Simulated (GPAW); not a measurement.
# Near-edge structure at the Se K edge of Cd2TeSe (P3m1), part 2 of 2

Aim: the near-edge shape at the Se K edge of Cd2TeSe (P3m1), and what the core hole does to it.

GPAW 26.7.0; X-ray absorption from dipole matrix elements to empty bands, plane-wave PAW LDA.

So far. Step 3 (Spectrum without a core hole, Se atom 4): Main maxima below 30 eV (height): 5.4 eV (1.57), 14.2 eV (0.95) and 19.4 eV (0.88). A K edge sees empty p states on the absorber. Step 5 (Spectrum with XCH, Se atom 4): Main maxima below 30 eV (height): 3.8 eV (1.45), 12.8 eV (0.98), 18.6 eV (0.95) and 28.2 eV (1.06). 

### Step 8. Spectrum with XCH, Se atom 4

A smaller cell brings the holes closer; here they are 4.5 Å apart.

Changed against the first core-hole run: supercell atoms from 12 to 4; the field's mesh follows (4×4×4 to 6×6×4).

xas.py reads:

```python
import numpy as np
from ase import Atoms
from ase.parallel import parprint, paropen
from gpaw import GPAW, PW, FermiDirac, Mixer, MixerDif, setup_paths
from gpaw.test import gen
setup_paths.insert(0, '.')
gen('Se', name='fch1s', xcname='LDA', corehole=(1, 0, 1), write_xml=True)
from gpaw.mpi import world
world.barrier()

atoms = Atoms('TeCd2Se',
    cell=[[-2.24563523, -3.88955432, 0],
     [-4.49127047, 0, 0],
     [0, 0, -7.34132967]],
    scaled_positions=[[0, 0, 0.37211319],
     [0, 0, 0.98489259],
     [0.66666667, 0.66666667, 0.51630141],
     [0.66666667, 0.66666667, 0.87869181]],
    pbc=True)
atoms.calc = calc = GPAW(legacy_gpaw=True, mode=PW(430), xc='LDA', setups={3: 'fch1s'},
    kpts={'size': (6, 6, 4), 'gamma': True}, occupations=FermiDirac(0.1),
    charge=-1, mixer=Mixer(0.1, 5, 50), maxiter=150,
    convergence={'density': 0.0001}, txt='scf.txt')
energy = atoms.get_potential_energy() + calc.get_reference_energy()
ef = calc.get_fermi_level()
out = dict(energy=energy, fermi=ef, forces=atoms.get_forces().tolist())
parprint(f'all-electron energy {energy:.4f} eV, Fermi level {ef:.4f} eV')
ev = np.array([[calc.get_eigenvalues(k, s) for k in range(len(calc.get_ibz_k_points()))] for s in range(calc.get_number_of_spins())])
out['homo'], out['lumo'], out['counts'] = ev[ev < ef].max(), ev[ev > ef].min(), sorted(set((ev < ef).sum((0, 2)).tolist()))
out['filled'] = (ev[:, 0] < ef).sum(1).tolist()

from ase.units import Ha
from gpaw.xas import dipole_matrix_elements
nb = int(calc.get_number_of_electrons() / 2) + 79
top, nb = nb, nb + 8 + nb // 12
nscf = calc.fixed_density(kpts={'size': (7, 7, 4), 'gamma': True}, nbands=nb,
    convergence={'bands': top, 'eigenstates': 1e-5}, maxiter=60, txt='nscf.txt')
cell = atoms.cell.array
ops = [cell.T @ U.T @ np.linalg.inv(cell.T) for U in nscf.wfs.kd.symmetry.op_scc]
E = np.arange(-6, 34, 0.1)
fwhm = np.interp(E, [4, 25], [2.33, 3.5])
Y, X, zero, highest = 0, 0, 1e9, 1e9
for spin in range(nscf.get_number_of_spins()):
    wfs = nscf.wfs
    A = dipole_matrix_elements(wfs.setups[3])
    eps = np.zeros((wfs.kd.nibzkpts, nb))
    d = np.zeros((3, A.shape[1], wfs.kd.nibzkpts, nb), complex)
    for kpt in wfs.kpt_u:
        if kpt.s == spin and 3 in kpt.P_ani:
            eps[kpt.k] = kpt.eps_n * Ha
            d[:, :, kpt.k] = (kpt.weight * wfs.nspins / 2) ** 0.5 * np.inner(A, kpt.P_ani[3])
    world.sum(eps)
    world.sum(d)
    T = np.einsum('amkn,bmkn->abkn', d, d.conj()).real
    T = sum(np.einsum('ai,ijkn,bj->abkn', R, T, R) for R in ops) / len(ops)
    empty = eps > ef
    zero, highest = min(zero, eps[empty].min()), min(highest, eps[:, top - 1].min())
    lines = [(eps, T, empty)] if spin == 0 else lines + [(eps, T, empty)]
for eps, T, empty in lines:
    f = np.einsum('aakn->akn', T).reshape(3, -1)
    x = eps.ravel() - zero
    w = np.interp(x, E, fwhm) / 2.35482
    g = np.exp(-0.5 * ((E[:, None] - x) / w) ** 2) / (w * (2 * np.pi) ** 0.5)
    Y = Y + (f * empty.ravel()) @ g.T
    X = X + (f * ~empty.ravel()) @ g.T
out.update(E=E.round(2).tolist(), xas=Y.tolist(), xes=X.tolist(), zero=zero, valid=highest - zero, nk=len(eps), nb=nb)
for i in range(0, len(E), 10):
    parprint(f'{E[i]:7.2f}', *(f'{v:10.3e}' for v in Y[:, i]))
import json
with paropen('out.json', 'w') as f:
    json.dump(out, f)
```

Command:

```console
$ OMP_NUM_THREADS=1 mpirun -n 4 gpaw python xas.py
```

The job ended after 99 s (4 MPI ranks of Arm Neoverse V2, shared host; peak memory 0.35 GiB).

These settings depart from the first run's and aren't meant as converged.

Against the first run the r.m.s. difference is 4 %. The highest intensity below 24 eV goes from 3.8 eV (1.45) to 3.6 eV (1.50).

| E (eV) | first run | this run |
| --- | --- | --- |
| -2.0 | 0.03 | 0.05 |
| -0.5 | 0.49 | 0.58 |
| 1.0 | 1.30 | 1.26 |
| 2.5 | 1.43 | 1.42 |
| 4.0 | 1.45 | 1.49 |
| 5.5 | 1.17 | 1.12 |
| 7.0 | 0.76 | 0.71 |
| 8.5 | 0.62 | 0.62 |
| 10.0 | 0.74 | 0.82 |
| 11.5 | 0.92 | 0.99 |
| 13.0 | 0.98 | 1.00 |
| 14.5 | 0.93 | 0.92 |
| 16.0 | 0.88 | 0.88 |
| 17.5 | 0.93 | 0.90 |
| 19.0 | 0.94 | 0.92 |
| 20.5 | 0.89 | 0.88 |
| 22.0 | 0.86 | 0.86 |
| 23.5 | 0.92 | 0.95 |
| 25.0 | 0.99 | 1.00 |
| 26.5 | 1.03 | 1.01 |
| 28.0 | 1.06 | 1.06 |
| 29.5 | 1.03 | 1.04 |
| 31.0 | 0.97 | 0.97 |

### Step 9. With and without the hole

Both curves are counted from their own zero, so only the shift of weight within the empty states shows.

| E (eV) | no hole | XCH |
| --- | --- | --- |
| -2.0 | 0.01 | 0.03 |
| -1.0 | 0.07 | 0.24 |
| 0.0 | 0.33 | 0.79 |
| 1.0 | 0.84 | 1.30 |
| 2.0 | 1.25 | 1.42 |
| 3.0 | 1.40 | 1.43 |
| 4.0 | 1.48 | 1.45 |
| 5.0 | 1.56 | 1.32 |
| 6.0 | 1.51 | 1.01 |
| 7.0 | 1.22 | 0.76 |
| 8.0 | 0.91 | 0.64 |
| 9.0 | 0.70 | 0.63 |
| 10.0 | 0.65 | 0.74 |
| 11.0 | 0.72 | 0.87 |
| 12.0 | 0.81 | 0.96 |
| 13.0 | 0.89 | 0.98 |
| 14.0 | 0.95 | 0.96 |
| 15.0 | 0.92 | 0.91 |
| 16.0 | 0.87 | 0.88 |
| 17.0 | 0.85 | 0.91 |
| 18.0 | 0.86 | 0.94 |
| 19.0 | 0.88 | 0.94 |
| 20.0 | 0.87 | 0.91 |
| 21.0 | 0.85 | 0.87 |
| 22.0 | 0.82 | 0.86 |
| 23.0 | 0.79 | 0.90 |
| 24.0 | 0.79 | 0.95 |
| 25.0 | 0.85 | 0.99 |
| 26.0 | 0.91 | 1.01 |
| 27.0 | 0.94 | 1.04 |
| 28.0 | 0.94 | 1.06 |
| 29.0 | 0.96 | 1.04 |
| 30.0 | 0.98 | 1.01 |
| 31.0 | 0.95 | 0.97 |
| 32.0 | 0.90 | 0.96 |

With each curve scaled to its own mean, the area from −2 to 6 eV with the hole is 8.5 against 7.7, and the centre of weight from −1 to 20 eV moves by -0.1 eV (first and strongest maxima below 20 eV: 5.4 eV (1.57), 14.2 eV (0.95) and 19.4 eV (0.88) without the hole, 3.8 eV (1.45), 12.8 eV (0.98) and 18.6 eV (0.95) with it); the shape changes all the same, by 21 % r.m.s.

### Step 10. Results

```yaml
absorber_and_edge: Se K, atom 4 of the ground-state input (counted from 1)
surroundings: 1 Cd at 2.66 Å and 3 Cd at 2.71 Å (tetrahedral, site symmetry 3m)
highest_intensity_below_24_ev: 3.8 eV above the zero, height 1.45
```

The Se K edge of atom 4, with 1 Cd at 2.66 Å and 3 Cd at 2.71 Å (tetrahedral, site symmetry 3m), has its highest intensity of the first 24 eV at 3.8 eV above the zero, 1.4 times the mean level of the first 20 eV (Gaussian full width 2.33 eV up to 4 eV, rising linearly to 3.5 eV at 25 eV). With each curve scaled to its own mean, the area from −2 to 6 eV with the hole is 8.5 against 7.7, and the centre of weight from −1 to 20 eV moves by -0.1 eV (first and strongest maxima below 20 eV: 5.4 eV (1.57), 14.2 eV (0.95) and 19.4 eV (0.88) without the hole, 3.8 eV (1.45), 12.8 eV (0.98) and 18.6 eV (0.95) with it); the shape changes all the same, by 21 % r.m.s. A cell with holes 4.5 Å apart changes the curve by 4 % r.m.s. (3 % after the best shift). 1 further run of this session is left out of this account as redundant. The script folds with a Gaussian, whereas the core hole's own line is a Lorentzian, so the onset is too steep and the first peak too high. The unit cell's mesh shows no gap over 0.35 eV. That is right for a metallic compound; for a small-gap or correlated insulator it would be the fault of the functional or of the assumed magnetic order, and the hole would be screened too well. Lifetime broadening is put in by hand, and intensities beyond about 20 eV depend on it and on the partial waves. The structure is a computed Materials Project entry and may be a hypothetical form.

[Logs are printed without paths, hosts, clocks, repeated set-up lines and the standing remarks that a program may print on its own settings, such as how far it seeks lower states.]

[Hosts, paths, dates, database ids (printed as entryN), source tags and the programs' standing remarks are cut or masked in the printed files.]

[Lists of maxima count a maximum above −3 eV only where it reaches 4 % of the highest in the window and stands out from its surroundings by 2 % of it (1.5 % where it reaches 55 %); shoulders and weaker maxima are passed over, and of the rest the first, up to two pre-edge ones and the few strongest are named.]
